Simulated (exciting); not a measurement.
**Electron–core-hole interaction in the O K spectrum of WOF4**

Aim: the O K absorption edge of WOF4 with the electron–hole interaction treated explicitly, and what each term of the kernel does.

Method: X-ray absorption, core-level Bethe-Salpeter equation, exchange and statically screened direct term, Tamm-Dancoff, all-electron LAPW+lo LDA, in exciting sodium.

## Step 1: The starting structure

It takes space group I4 (No. 79, tetragonal). The conventional cell has a = 6.526 Å, b = 6.526 Å, c = 3.945 Å, α = 90.00°, β = 90.00°, γ = 90.00°. Nearest to W lie 2 O at 1.73 to 2.21 Å and 4 F at 1.86 Å. Nearest to F lie 1 W at 1.86 Å. Nearest to O lie 2 W at 1.73 to 2.21 Å. Farther neighbours and most contacts between anions are not listed.

Structure file:

```cif
data_structure
_symmetry_space_group_name_H-M 'I4'
_symmetry_Int_Tables_number 79
_cell_length_a 6.5263
_cell_length_b 6.5263
_cell_length_c 3.9451
_cell_angle_alpha 90.000
_cell_angle_beta 90.000
_cell_angle_gamma 90.000
_cell_volume 168.03
loop_
_atom_site_label
_atom_site_type_symbol
_atom_site_symmetry_multiplicity
_atom_site_Wyckoff_symbol
_atom_site_fract_x
_atom_site_fract_y
_atom_site_fract_z
_atom_site_occupancy
W1 W 2 a 0.00000 0.00000 0.00142 1
F1 F 8 c 0.08473 0.26804 0.92425 1
O1 O 2 a 0.00000 0.00000 0.44066 1
```

Differences between curves are given as r.m.s. difference over r.m.s. height.

## Step 2: The self-consistent potential

The species files are the program's own, with muffin-tin radii set in the input.

File input.xml:

```
<input>
  <title>WOF4</title>
  <structure speciespath="." autormt="false" epslat="1.0e-5">
    <crystal>
      <basevect>-6.1664571568 6.1664571568 3.7275609550</basevect>
      <basevect>6.1664571568 -6.1664571568 3.7275609550</basevect>
      <basevect>6.1664571568 6.1664571568 -3.7275609550</basevect>
    </crystal>
    <species speciesfile="W.xml" rmt="1.841">
      <atom coord="0.9985831700 0.9985831700 0.0000000000"/>
    </species>
    <species speciesfile="F.xml" rmt="1.568">
      <atom coord="0.8077064500 0.1604806800 0.8166953400"/>
      <atom coord="0.1604806800 0.3437853400 0.3527742300"/>
      <atom coord="0.9910111100 0.8077064500 0.6472257700"/>
      <atom coord="0.3437853400 0.9910111100 0.1833046600"/>
    </species>
    <species speciesfile="O.xml" rmt="1.335">
      <atom coord="0.5593402600 0.5593402600 0.0000000000"/>
    </species>
  </structure>
  <groundstate do="fromscratch" xctype="LDA_PW" ngridk="4 4 3" rgkmax="7" gmaxvr="15" nempty="8" swidth="0.001" maxscl="100" epsengy="1e-5"/>
</input>
```

On the command line:

```
$ OMP_NUM_THREADS=1 mpirun -n 4 exciting
```

The log of the run:

```text
EXCITING SODIUM started
********************************************************************************
* Ground-state run starting from atomic densities                              *
********************************************************************************
+ Starting initialization                                                      +
 Lattice vectors (cartesian) :
     -6.1664571568      6.1664571568      3.7275609550
      6.1664571568     -6.1664571568      3.7275609550
      6.1664571568      6.1664571568     -3.7275609550
 Reciprocal lattice vectors (cartesian) :
     -0.0000000000      0.5094647662      0.8428011484
      0.5094647662     -0.0000000000      0.8428011484
      0.5094647662      0.5094647662     -0.0000000000
 Unit cell volume                           :     566.9649118545
 Brillouin zone volume                      :       0.4375054051
 Species :    1 (W)
     parameters loaded from                 :    W.xml
     name                                   :    tungsten
     nuclear charge                         :     -74.00000000
     electronic charge                      :      74.00000000
     atomic mass                            :  335119.81910000
     muffin-tin radius                      :       1.84100000
     # of radial points in muffin-tin       :     600
     atomic positions (lattice) :
       1 :   0.00000000  0.00000000  0.00000000
 Species :    2 (F)
     parameters loaded from                 :    F.xml
     name                                   :    fluorine
     nuclear charge                         :      -9.00000000
     electronic charge                      :       9.00000000
     atomic mass                            :   34631.97043000
     muffin-tin radius                      :       1.56800000
     # of radial points in muffin-tin       :     250
     atomic positions (lattice) :
       1 :   0.80912328  0.16189751  0.81669534
       2 :   0.16189751  0.34520217  0.35277423
       3 :   0.99242794  0.80912328  0.64722577
       4 :   0.34520217  0.99242794  0.18330466
 Species :    3 (O)
     parameters loaded from                 :    O.xml
     name                                   :    oxygen
     nuclear charge                         :      -8.00000000
     electronic charge                      :       8.00000000
     atomic mass                            :   29165.12203000
     muffin-tin radius                      :       1.33500000
     # of radial points in muffin-tin       :     250
     atomic positions (lattice) :
       1 :   0.56075709  0.56075709  0.00000000
 Total number of atoms per unit cell        :       6
 Spin treatment                             :    spin-unpolarised
 Number of Bravais lattice symmetries       :      16
 Number of crystal symmetries               :       4
 k-point grid                               :       4    4    3
 Total number of k-points                   :      40
 k-point set is reduced with crystal symmetries
 R^MT_min * |G+k|_max (rgkmax)              :       7.00000000
 Species with R^MT_min                      :       3 (O)
 Maximum |G+k| for APW functions            :       5.24344569
 Maximum |G| for potential and density      :      15.00000000
 G-vector grid sizes                        :      48    48    48
 Total number of G-vectors                  :   32369
 Maximum angular momentum used for
     APW functions                          :       8
     computing H and O matrix elements      :       8
     potential and density                  :       8
     inner part of muffin-tin               :       2
 Total nuclear charge                       :    -118.00000000
 Total electronic charge                    :     118.00000000
 Total core charge                          :      56.00000000
 Total valence charge                       :      62.00000000
 Number of empty states                     :       8
 Total number of valence states             :      40
 Maximum Hamiltonian size                   :    1443
 Maximum number of plane-waves              :    1392
 Total number of local-orbitals             :      51
 Exchange-correlation type                  :       3
     Perdew-Wang, Phys. Rev. B 45, 13244 (1992)
 Smearing scheme                            :    Gaussian
 Smearing width                             :       0.00100000
 Using multisecant Broyden potential mixing
+ Ending initialization                                                        +
********************************************************************************
* Groundstate module started                                                   *
********************************************************************************
 Output level for this task is set to normal
+ Self-consistent loop started                                                 +
 Density and potential initialised from atomic data
+ SCF iteration number :    1                                                  +
 Total energy                               :    -16590.79905438
 _______________________________________________________________
 Fermi energy                               :         0.04298708
 Kinetic energy                             :     18704.34320915
 Coulomb energy                             :    -34931.53369189
 Exchange energy                            :      -352.75280790
 Correlation energy                         :       -10.85576374
 DOS at Fermi energy (states/Ha/cell)       :         0.00000000
 Electron charges :
     core                                   :        56.00000000
     core leakage                           :         0.00023963
     valence                                :        62.00000000
     interstitial                           :         9.07357896
     charge in muffin-tin spheres :
                  atom     1     W          :        68.41338316
                  atom     2     F          :         8.41647173
                  atom     3     F          :         8.41647173
                  atom     4     F          :         8.41647173
                  atom     5     F          :         8.41647173
                  atom     6     O          :         6.84715096
     total charge in muffin-tins            :       108.92642104
     total charge                           :       118.00000000
 Estimated fundamental gap                  :         0.28602938
        valence-band maximum at    5      0.2500  0.2500  0.0000
     conduction-band minimum at    9      0.5000  0.5000  0.0000
[... further iterations ...]
| Convergence targets achieved. Performing final SCF iteration                 +
 Total energy                               :    -16629.14669359
 _______________________________________________________________
 Fermi energy                               :         0.05037361
 Kinetic energy                             :     18669.07963560
 Coulomb energy                             :    -34935.17541845
 Exchange energy                            :      -352.22123932
 Correlation energy                         :       -10.82967142
 DOS at Fermi energy (states/Ha/cell)       :         0.00000000
 Electron charges :
     core                                   :        56.00000000
     core leakage                           :         0.00023244
     valence                                :        62.00000000
     interstitial                           :         9.93098132
     charge in muffin-tin spheres :
                  atom     1     W          :        69.24932630
                  atom     2     F          :         8.13649628
                  atom     3     F          :         8.13649628
                  atom     4     F          :         8.13649628
                  atom     5     F          :         8.13649628
                  atom     6     O          :         6.27370728
     total charge in muffin-tins            :       108.06901868
     total charge                           :       118.00000000
 Estimated fundamental gap                  :         0.16492826
        valence-band maximum at   12      0.7500  0.7500  0.0000
     conduction-band minimum at   23      0.5000  0.5000  0.3333
+ Self-consistent loop stopped                                                 +
 STATE.OUT is written
********************************************************************************
* Groundstate module stopped                                                   *
********************************************************************************
 Total time spent (seconds)                 :       754.86
| EXCITING SODIUM stopped                                                      =
```

Wall time 13 min (4 MPI ranks of Arm Neoverse V1, shared host).

The mesh shows a gap of 4.49 eV. Core levels (Dirac, from the valence top):

| atom | level | energy (eV) |
| --- | --- | --- |
| O | 1s1/2 | -499.7 |

## Step 3: A richer basis for the empty states

Each species file gets more local orbitals, built from u and its energy derivative at 0.15 Ha and u at 0.9 Ha.

input.xml is that of step 2.

File SPECIES.xml, added lines:

```
<lo l="L">  <!-- L = 0, 1, 2, and 3 from Cs on -->
  <wf matchingOrder="0" trialEnergy="0.1500" searchE="false"/>
  <wf matchingOrder="1" trialEnergy="0.1500" searchE="false"/>
  <wf matchingOrder="0" trialEnergy="0.9000" searchE="false"/>
</lo>
```

On the command line:

```
$ OMP_NUM_THREADS=1 mpirun -n 4 exciting
```

The log of the run:

```text
EXCITING SODIUM started
********************************************************************************
* Ground-state run starting from atomic densities                              *
********************************************************************************
+ Starting initialization                                                      +
[... lattice and species ...]
 Spin treatment                             :    spin-unpolarised
 Number of Bravais lattice symmetries       :      16
 Number of crystal symmetries               :       4
 k-point grid                               :       4    4    3
 Total number of k-points                   :      40
 k-point set is reduced with crystal symmetries
 R^MT_min * |G+k|_max (rgkmax)              :       7.00000000
 Species with R^MT_min                      :       3 (O)
 Maximum |G+k| for APW functions            :       5.24344569
 Maximum |G| for potential and density      :      15.00000000
 G-vector grid sizes                        :      48    48    48
 Total number of G-vectors                  :   32369
 Maximum angular momentum used for
     APW functions                          :       8
     computing H and O matrix elements      :       8
     potential and density                  :       8
     inner part of muffin-tin               :       2
 Total nuclear charge                       :    -118.00000000
 Total electronic charge                    :     118.00000000
 Total core charge                          :      56.00000000
 Total valence charge                       :      62.00000000
 Number of empty states                     :       8
 Total number of valence states             :      40
 Maximum Hamiltonian size                   :    1504
 Maximum number of plane-waves              :    1392
 Total number of local-orbitals             :     112
 Exchange-correlation type                  :       3
     Perdew-Wang, Phys. Rev. B 45, 13244 (1992)
 Smearing scheme                            :    Gaussian
 Smearing width                             :       0.00100000
 Using multisecant Broyden potential mixing
+ Ending initialization                                                        +
********************************************************************************
* Groundstate module started                                                   *
********************************************************************************
 Output level for this task is set to normal
+ Self-consistent loop started                                                 +
 Density and potential initialised from atomic data
+ SCF iteration number :    1                                                  +
 Total energy                               :    -16591.17663531
 _______________________________________________________________
 Fermi energy                               :         0.04295736
 Kinetic energy                             :     18704.37685595
 Coulomb energy                             :    -34931.91661702
 Exchange energy                            :      -352.78044157
 Correlation energy                         :       -10.85643268
 DOS at Fermi energy (states/Ha/cell)       :         0.00000000
 Electron charges :
     core                                   :        56.00000000
     core leakage                           :         0.00023963
     valence                                :        62.00000000
     interstitial                           :         9.07824426
     charge in muffin-tin spheres :
                  atom     1     W          :        68.41336541
                  atom     2     F          :         8.41567023
                  atom     3     F          :         8.41567023
                  atom     4     F          :         8.41567023
                  atom     5     F          :         8.41567023
                  atom     6     O          :         6.84570940
     total charge in muffin-tins            :       108.92175574
     total charge                           :       118.00000000
 Estimated fundamental gap                  :         0.28605061
        valence-band maximum at   12      0.7500  0.7500  0.0000
     conduction-band minimum at    9      0.5000  0.5000  0.0000
[... further iterations ...]
+ SCF iteration number :   19                                                  +
[key lines of the parts left out:]
Total energy                               :    -16629.15142660
Fermi energy                               :         0.05130780
```

Elapsed: 15 min, on 4 MPI ranks.

The run was cut off at its time limit.

(Continued in part 2 of 3.)

[Banner, clock and machine lines of the logs are left out without a mark of their own.]

[Logs are printed without paths, hosts, clocks, repeated set-up lines and the standing remarks that a program may print on its own settings, such as how far it seeks lower states.]

[Hosts, paths, dates, database ids (printed as entryN), source tags and the programs' standing remarks are cut or masked in the printed files.]
